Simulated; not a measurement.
# NiS2 (Vaesite): which magnetic order is lowest, part 2 of 2

Does NiS2 (Vaesite) prefer parallel or opposed moments?

Plane-wave spin-polarised DFT; first run at PBE with U = 6 eV on Ni d; each input names its own settings.

So far, largest site moment (μB): step 2 (order 1, typed as ferro ++++) 1.51; step 3 (order 2, typed as antiferro ++−−) 1.45; step 4 (order 3, typed as antiferro q=(1/2,1/2,1/2) +−+−+−+−) 1.44.

In doubt: couplings from runs with rigid moments are approximate, which bears on exchange couplings and what follows from them.

### Step 5. Start 4: antiferro q=(0,0,1/2) +−+−+−−+

A self-consistent run from these starting moments shows which magnetic state they lead to.

To compare like with like, the orbital state of the lowest run so far is carried over.

This order needs a doubled cell of 24 atoms.

This run holds the same structure in another cell (a 11.375 → 5.687 Å, b 8.043 → 5.687 Å, c 8.043 → 11.375 Å, α 60.0 → 90.0°, β 45.0 → 90.0°, γ 45.0 → 90.0°).

Contents of input.yaml:

```yaml
crystal:
  lattice:
    - [5.6873, 0.0, 0.0]
    - [0.0, 5.6873, 0.0]
    - [0.0, 0.0, 11.3746]
  atoms:
    - { symbol: Ni, position: [0.0, 0.0, 0.0], spin: 2.0 }
    - { symbol: Ni, position: [0.0, 0.0, 0.5], spin: -2.0 }
    - { symbol: Ni, position: [0.5, 0.0, 0.25], spin: 2.0 }
    - { symbol: Ni, position: [0.5, 0.0, 0.75], spin: -2.0 }
    - { symbol: Ni, position: [0.5, 0.5, 0.0], spin: 2.0 }
    - { symbol: Ni, position: [0.5, 0.5, 0.5], spin: -2.0 }
    - { symbol: Ni, position: [0.0, 0.5, 0.25], spin: -2.0 }
    - { symbol: Ni, position: [0.0, 0.5, 0.75], spin: 2.0 }
    - { symbol: S, position: [0.3955, 0.3955, 0.19775] }
    - { symbol: S, position: [0.3955, 0.3955, 0.69775] }
    - { symbol: S, position: [0.1045, 0.6045, 0.44775] }
    - { symbol: S, position: [0.1045, 0.6045, 0.94775] }
    - { symbol: S, position: [0.8955, 0.1045, 0.30225] }
    - { symbol: S, position: [0.8955, 0.1045, 0.80225] }
    - { symbol: S, position: [0.6045, 0.8955, 0.05225] }
    - { symbol: S, position: [0.6045, 0.8955, 0.55225] }
    - { symbol: S, position: [0.6045, 0.6045, 0.30225] }
    - { symbol: S, position: [0.6045, 0.6045, 0.80225] }
    - { symbol: S, position: [0.8955, 0.3955, 0.05225] }
    - { symbol: S, position: [0.8955, 0.3955, 0.55225] }
    - { symbol: S, position: [0.1045, 0.8955, 0.19775] }
    - { symbol: S, position: [0.1045, 0.8955, 0.69775] }
    - { symbol: S, position: [0.3955, 0.1045, 0.44775] }
    - { symbol: S, position: [0.3955, 0.1045, 0.94775] }
magnetization:
  spin_polarized: true
kpoints:
  mp_grid: { grid: [4, 4, 2] }
hamiltonian:
  xc: pbe
  hubbard:
    occupation_matrices:
      a0_more:
        matrix:
          - [0.9917, -0.0008, 0.0014, 0.0, 0.0006]
          - [-0.0008, 0.9906, 0.0006, 0.0012, -0.0006]
          - [0.0014, 0.0006, 0.9906, 0.0001, -0.0006]
          - [0.0, 0.0012, 0.0001, 0.9917, 0.0012]
          - [0.0006, -0.0006, -0.0006, 0.0012, 0.9906]
      a0_less:
        matrix:
          - [0.52, 0.2486, -0.1977, 0.0, 0.0509]
          - [0.2486, 0.8368, 0.0755, -0.0847, -0.0755]
          - [-0.1977, 0.0755, 0.8368, -0.1729, -0.0755]
          - [0.0, -0.0847, -0.1729, 0.52, -0.2576]
          - [0.0509, -0.0755, -0.0755, -0.2576, 0.8368]
      a1_more:
        matrix:
          - [0.9914, 0.0007, -0.001, 0.0001, 0.0003]
          - [0.0007, 0.9905, 0.0004, -0.0007, 0.0008]
          - [-0.001, 0.0004, 0.9909, -0.0007, 0.001]
          - [0.0001, -0.0007, -0.0007, 0.9916, 0.0014]
          - [0.0003, 0.0008, 0.001, 0.0014, 0.9912]
      a1_less:
        matrix:
          - [0.5167, -0.2478, 0.2041, -0.0073, 0.0385]
          - [-0.2478, 0.8351, 0.0759, 0.0918, 0.0723]
          - [0.2041, 0.0759, 0.8373, 0.1715, 0.0736]
          - [-0.0073, 0.0918, 0.1715, 0.5096, -0.2524]
          - [0.0385, 0.0723, 0.0736, -0.2524, 0.8472]
      a2_more:
        matrix:
          - [0.9916, 0.0011, 0.0013, 0.0001, -0.0002]
          - [0.0011, 0.9909, -0.001, -0.0005, -0.0004]
          - [0.0013, -0.001, 0.9912, 0.0004, 0.0008]
          - [0.0001, -0.0005, 0.0004, 0.9914, -0.001]
          - [-0.0002, -0.0004, 0.0008, -0.001, 0.9905]
      a2_less:
        matrix:
          - [0.5051, -0.2506, -0.1993, 0.0005, -0.0444]
          - [-0.2506, 0.8372, -0.0736, 0.091, -0.076]
          - [-0.1993, -0.0736, 0.8472, -0.1596, 0.0723]
          - [0.0005, 0.091, -0.1596, 0.5212, 0.2605]
          - [-0.0444, -0.076, 0.0723, 0.2605, 0.8352]
      a3_more:
        matrix:
          - [0.9915, -0.001, -0.0009, -0.0001, 0.0001]
          - [-0.001, 0.9912, -0.0008, 0.0009, 0.001]
          - [-0.0009, -0.0008, 0.9905, -0.0003, -0.0004]
          - [-0.0001, 0.0009, -0.0003, 0.9915, -0.0012]
          - [0.0001, 0.001, -0.0004, -0.0012, 0.9909]
      a3_less:
        matrix:
          - [0.5176, 0.2379, 0.2034, 0.0067, -0.0464]
          - [0.2379, 0.8472, -0.0723, -0.0929, 0.0736]
          - [0.2034, -0.0723, 0.8352, 0.1687, -0.0759]
          - [0.0067, -0.0929, 0.1687, 0.5086, 0.2625]
          - [-0.0464, 0.0736, -0.0759, 0.2625, 0.8373]
    sites:
      - { site: 0, l: d, u_eff: 6.0, starting_ns: [{ spin: up, occupation_matrix: a0_more }, { spin: down, occupation_matrix: a0_less }] }
      - { site: 1, l: d, u_eff: 6.0, starting_ns: [{ spin: up, occupation_matrix: a0_less }, { spin: down, occupation_matrix: a0_more }] }
      - { site: 2, l: d, u_eff: 6.0, starting_ns: [{ spin: up, occupation_matrix: a1_more }, { spin: down, occupation_matrix: a1_less }] }
      - { site: 3, l: d, u_eff: 6.0, starting_ns: [{ spin: up, occupation_matrix: a1_less }, { spin: down, occupation_matrix: a1_more }] }
      - { site: 4, l: d, u_eff: 6.0, starting_ns: [{ spin: up, occupation_matrix: a2_more }, { spin: down, occupation_matrix: a2_less }] }
      - { site: 5, l: d, u_eff: 6.0, starting_ns: [{ spin: up, occupation_matrix: a2_less }, { spin: down, occupation_matrix: a2_more }] }
      - { site: 6, l: d, u_eff: 6.0, starting_ns: [{ spin: up, occupation_matrix: a3_less }, { spin: down, occupation_matrix: a3_more }] }
      - { site: 7, l: d, u_eff: 6.0, starting_ns: [{ spin: up, occupation_matrix: a3_more }, { spin: down, occupation_matrix: a3_less }] }
scf:
  occupations: { method: fermi_dirac, width: 0.1 }
  lower_state_search: "off"
checkpoint:
  write: ground.run
  compress: false
  write_wavefunctions: false
  write_every: 100000
```

Started as:

```sh
dft run input.yaml --threads 4 --pin off --max-ram 15360MiB --backend cpu --events-out ev --progress --plain --runs-dir out
```

The job ended after 62 s (4 threads of Arm Neoverse V1, shared host; peak memory 2.4 GiB; 4.1 min of CPU time).

The run ends antiferromagnetic, with moments up to 1.46 μB, 16.5 meV an atom below the first run in free energy.

### Step 6. Order 5, typed as antiferro q=(0,0,1/2) +−+−+−+−

To compare like with like, the orbital state of the lowest run so far is carried over.

The cell is doubled to 24 atoms to hold this order.

Edit input.yaml of step 5 so:

```diff
@@ -12,4 +12,4 @@
     - { symbol: Ni, position: [0.5, 0.5, 0.5], spin: -2.0 }
-    - { symbol: Ni, position: [0.0, 0.5, 0.25], spin: -2.0 }
-    - { symbol: Ni, position: [0.0, 0.5, 0.75], spin: 2.0 }
+    - { symbol: Ni, position: [0.0, 0.5, 0.25], spin: 2.0 }
+    - { symbol: Ni, position: [0.0, 0.5, 0.75], spin: -2.0 }
     - { symbol: S, position: [0.3955, 0.3955, 0.19775] }
@@ -101,4 +101,4 @@
       - { site: 5, l: d, u_eff: 6.0, starting_ns: [{ spin: up, occupation_matrix: a2_less }, { spin: down, occupation_matrix: a2_more }] }
-      - { site: 6, l: d, u_eff: 6.0, starting_ns: [{ spin: up, occupation_matrix: a3_less }, { spin: down, occupation_matrix: a3_more }] }
-      - { site: 7, l: d, u_eff: 6.0, starting_ns: [{ spin: up, occupation_matrix: a3_more }, { spin: down, occupation_matrix: a3_less }] }
+      - { site: 6, l: d, u_eff: 6.0, starting_ns: [{ spin: up, occupation_matrix: a3_more }, { spin: down, occupation_matrix: a3_less }] }
+      - { site: 7, l: d, u_eff: 6.0, starting_ns: [{ spin: up, occupation_matrix: a3_less }, { spin: down, occupation_matrix: a3_more }] }
 scf:
```

The job ended after 65 s (4 threads; peak memory 2.4 GiB).

The run ends antiferromagnetic, with moments up to 1.46 μB, 12.6 meV an atom below the first run in free energy.

### Step 7. Start 6: antiferro ++−−

The same order again, its shells started from the orbital state of the lowest run.

Contents of input.yaml:

```yaml
crystal:
  lattice:
    - [5.6873, 0.0, 0.0]
    - [0.0, 5.6873, 0.0]
    - [0.0, 0.0, 5.6873]
  atoms:
    - { symbol: Ni, position: [0.0, 0.0, 0.0], spin: 2.0 }
    - { symbol: Ni, position: [0.5, 0.0, 0.5], spin: 2.0 }
    - { symbol: Ni, position: [0.5, 0.5, 0.0], spin: -2.0 }
    - { symbol: Ni, position: [0.0, 0.5, 0.5], spin: -2.0 }
    - { symbol: S, position: [0.3955, 0.3955, 0.3955] }
    - { symbol: S, position: [0.1045, 0.6045, 0.8955] }
    - { symbol: S, position: [0.8955, 0.1045, 0.6045] }
    - { symbol: S, position: [0.6045, 0.8955, 0.1045] }
    - { symbol: S, position: [0.6045, 0.6045, 0.6045] }
    - { symbol: S, position: [0.8955, 0.3955, 0.1045] }
    - { symbol: S, position: [0.1045, 0.8955, 0.3955] }
    - { symbol: S, position: [0.3955, 0.1045, 0.8955] }
magnetization:
  spin_polarized: true
kpoints:
  mp_grid: { grid: [4, 4, 4] }
hamiltonian:
  xc: pbe
  hubbard:
    occupation_matrices:
      a0_more:
        matrix:
          - [0.9917, -0.0008, 0.0014, 0.0, 0.0006]
          - [-0.0008, 0.9906, 0.0006, 0.0012, -0.0006]
          - [0.0014, 0.0006, 0.9906, 0.0001, -0.0006]
          - [0.0, 0.0012, 0.0001, 0.9917, 0.0012]
          - [0.0006, -0.0006, -0.0006, 0.0012, 0.9906]
      a0_less:
        matrix:
          - [0.52, 0.2486, -0.1977, 0.0, 0.0509]
          - [0.2486, 0.8368, 0.0755, -0.0847, -0.0755]
          - [-0.1977, 0.0755, 0.8368, -0.1729, -0.0755]
          - [0.0, -0.0847, -0.1729, 0.52, -0.2576]
          - [0.0509, -0.0755, -0.0755, -0.2576, 0.8368]
      a1_more:
        matrix:
          - [0.9914, 0.0007, -0.001, 0.0001, 0.0003]
          - [0.0007, 0.9905, 0.0004, -0.0007, 0.0008]
          - [-0.001, 0.0004, 0.9909, -0.0007, 0.001]
          - [0.0001, -0.0007, -0.0007, 0.9916, 0.0014]
          - [0.0003, 0.0008, 0.001, 0.0014, 0.9912]
      a1_less:
        matrix:
          - [0.5167, -0.2478, 0.2041, -0.0073, 0.0385]
          - [-0.2478, 0.8351, 0.0759, 0.0918, 0.0723]
          - [0.2041, 0.0759, 0.8373, 0.1715, 0.0736]
          - [-0.0073, 0.0918, 0.1715, 0.5096, -0.2524]
          - [0.0385, 0.0723, 0.0736, -0.2524, 0.8472]
      a2_more:
        matrix:
          - [0.9916, 0.0011, 0.0013, 0.0001, -0.0002]
          - [0.0011, 0.9909, -0.001, -0.0005, -0.0004]
          - [0.0013, -0.001, 0.9912, 0.0004, 0.0008]
          - [0.0001, -0.0005, 0.0004, 0.9914, -0.001]
          - [-0.0002, -0.0004, 0.0008, -0.001, 0.9905]
      a2_less:
        matrix:
          - [0.5051, -0.2506, -0.1993, 0.0005, -0.0444]
          - [-0.2506, 0.8372, -0.0736, 0.091, -0.076]
          - [-0.1993, -0.0736, 0.8472, -0.1596, 0.0723]
          - [0.0005, 0.091, -0.1596, 0.5212, 0.2605]
          - [-0.0444, -0.076, 0.0723, 0.2605, 0.8352]
      a3_more:
        matrix:
          - [0.9915, -0.001, -0.0009, -0.0001, 0.0001]
          - [-0.001, 0.9912, -0.0008, 0.0009, 0.001]
          - [-0.0009, -0.0008, 0.9905, -0.0003, -0.0004]
          - [-0.0001, 0.0009, -0.0003, 0.9915, -0.0012]
          - [0.0001, 0.001, -0.0004, -0.0012, 0.9909]
      a3_less:
        matrix:
          - [0.5176, 0.2379, 0.2034, 0.0067, -0.0464]
          - [0.2379, 0.8472, -0.0723, -0.0929, 0.0736]
          - [0.2034, -0.0723, 0.8352, 0.1687, -0.0759]
          - [0.0067, -0.0929, 0.1687, 0.5086, 0.2625]
          - [-0.0464, 0.0736, -0.0759, 0.2625, 0.8373]
    sites:
      - { site: 0, l: d, u_eff: 6.0, starting_ns: [{ spin: up, occupation_matrix: a0_more }, { spin: down, occupation_matrix: a0_less }] }
      - { site: 1, l: d, u_eff: 6.0, starting_ns: [{ spin: up, occupation_matrix: a1_more }, { spin: down, occupation_matrix: a1_less }] }
      - { site: 2, l: d, u_eff: 6.0, starting_ns: [{ spin: up, occupation_matrix: a2_less }, { spin: down, occupation_matrix: a2_more }] }
      - { site: 3, l: d, u_eff: 6.0, starting_ns: [{ spin: up, occupation_matrix: a3_less }, { spin: down, occupation_matrix: a3_more }] }
scf:
  occupations: { method: fermi_dirac, width: 0.1 }
  lower_state_search: "off"
checkpoint:
  write: ground.run
  compress: false
  write_wavefunctions: false
  write_every: 100000
```

Run time: 36 s. Hardware: 4 threads; peak memory 1.2 GiB.

The run ends antiferromagnetic, with moments up to 1.45 μB, 19.0 meV an atom below the first run in free energy.

It ends on the same state as the earlier run of this order.

### Step 8. Start 7: ferro ++++

The same order again, its shells started from the orbital state of the lowest run.

Edit input.yaml of step 7 so:

```diff
@@ -8,4 +8,4 @@
     - { symbol: Ni, position: [0.5, 0.0, 0.5], spin: 2.0 }
-    - { symbol: Ni, position: [0.5, 0.5, 0.0], spin: -2.0 }
-    - { symbol: Ni, position: [0.0, 0.5, 0.5], spin: -2.0 }
+    - { symbol: Ni, position: [0.5, 0.5, 0.0], spin: 2.0 }
+    - { symbol: Ni, position: [0.0, 0.5, 0.5], spin: 2.0 }
     - { symbol: S, position: [0.3955, 0.3955, 0.3955] }
@@ -85,4 +85,4 @@
       - { site: 1, l: d, u_eff: 6.0, starting_ns: [{ spin: up, occupation_matrix: a1_more }, { spin: down, occupation_matrix: a1_less }] }
-      - { site: 2, l: d, u_eff: 6.0, starting_ns: [{ spin: up, occupation_matrix: a2_less }, { spin: down, occupation_matrix: a2_more }] }
-      - { site: 3, l: d, u_eff: 6.0, starting_ns: [{ spin: up, occupation_matrix: a3_less }, { spin: down, occupation_matrix: a3_more }] }
+      - { site: 2, l: d, u_eff: 6.0, starting_ns: [{ spin: up, occupation_matrix: a2_more }, { spin: down, occupation_matrix: a2_less }] }
+      - { site: 3, l: d, u_eff: 6.0, starting_ns: [{ spin: up, occupation_matrix: a3_more }, { spin: down, occupation_matrix: a3_less }] }
 scf:
```

Wall time 33 s (4 threads); peak memory 1.2 GiB; 2.1 min of CPU time.

The run ends ferromagnetic, with moments up to 1.51 μB.

It ends on the same state as the earlier run of this order.

### Step 9. Ranking

Lowest of the starts tried; no proof of the ground state. Ranking, by row:

| typed order | final state | order kept | energy over the lowest (meV an atom) | energy (meV a magnetic atom) | largest moment (μB) | net moment (μB a cell) | atoms |
| --- | --- | --- | --- | --- | --- | --- | --- |
| antiferro q=(1/2,1/2,1/2) +-+-+-+- | antiferromagnetic | yes | 0 | 0 | 1.441 | 0 | 24 |
| antiferro ++-- | antiferromagnetic | yes | 1.212 | 3.637 | 1.446 | 0 | 12 |
| antiferro q=(0,0,1/2) +-+-+--+ | antiferromagnetic | yes | 3.797 | 11.39 | 1.461 | 0 | 24 |
| antiferro q=(0,0,1/2) +-+-+-+- | antiferromagnetic | yes | 7.639 | 22.92 | 1.464 | 0 | 24 |
| ferro ++++ | ferromagnetic | yes | 20.26 | 60.78 | 1.505 | 7.883 | 12 |

### Step 10. Against a Heisenberg model

Couplings from a run on the lowest state (rigid moments), for some of the shells:

| pair | distance (Å) | mean J (meV) | range within the shell (meV) |
| --- | --- | --- | --- |
| Ni–Ni | 4.02 | -3.60 | 0.31 |
| Ni–Ni | 5.69 | -1.29 | 0.30 |

With E = −Σ J e·e over ordered pairs, summed pair by pair out to 6.97 Å, the orders cost (meV a magnetic atom):

| typed order | self-consistent | from the couplings |
| --- | --- | --- |
| antiferro q=(1/2,1/2,1/2) +-+-+-+- | 0.0 | 0.0 |
| antiferro ++-- | 3.6 | -0.3 |
| antiferro q=(0,0,1/2) +-+-+--+ | 11.4 | 9.7 |
| antiferro q=(0,0,1/2) +-+-+-+- | 22.9 | 23.4 |
| ferro ++++ | 60.8 | 61.2 |

### Step 11. Results

| Quantity | Value |
| --- | --- |
| lowest state found | antiferromagnetic (typed antiferro q=(1/2,1/2,1/2) +−+−+−+−) |
| largest site moment in that state | 1.44 μB |
| net moment a cell in that state | 0 μB |
| next state | antiferromagnetic, 3.64 meV a magnetic atom higher |

In words: Of the runs that finished, the antiferromagnetic state from the start «antiferro q=(1/2,1/2,1/2) +−+−+−+−» lies lowest, with moments up to 1.44 μB, 3.6 meV a magnetic atom below the next, another antiferromagnetic state. The moments on Ni change by no more than 5 % between the orders, so they keep their size. A coupling run on the lowest state with moments reads a negative rotation (-20 meV a cell at q = (0.00, -0.50, 0.00) of its cell, a point of a coarse mesh), so another order, collinear or not, may lie lower; for orders in the ranking the self-consistent energies outweigh this reading. The couplings rank the orders otherwise than the self-consistent runs; why was not tested. These are free energies at a smearing of 0.1 eV.

What this leaves open: Only the starts of this study were tried, which is no proof of the ground state: further patterns and wavevectors are not in the ranking. The cell is a database entry; whether it is the phase that this substance takes at low temperature was not checked, so the results belong to this structure alone. The program's own search for lower states was off in the run that this rests on. The orders may have ended in unlike orbital states under U, so the ranking may not be one of magnetic orders alone and the state may not be the lowest.

[Logs and program files are shortened in this print: banners, set-up blocks, solver, clock and traceback lines can be left out without a mark of their own.]

[Logs are printed without paths, hosts, clocks, repeated set-up lines and the standing remarks that a program may print on its own settings, such as how far it seeks lower states.]

[Hosts, paths, dates, database ids (printed as entryN), source tags and the programs' standing remarks are cut or masked in the printed files.]

[Where a cell is said to come from a database of computed structures, the database is the Materials Project.]
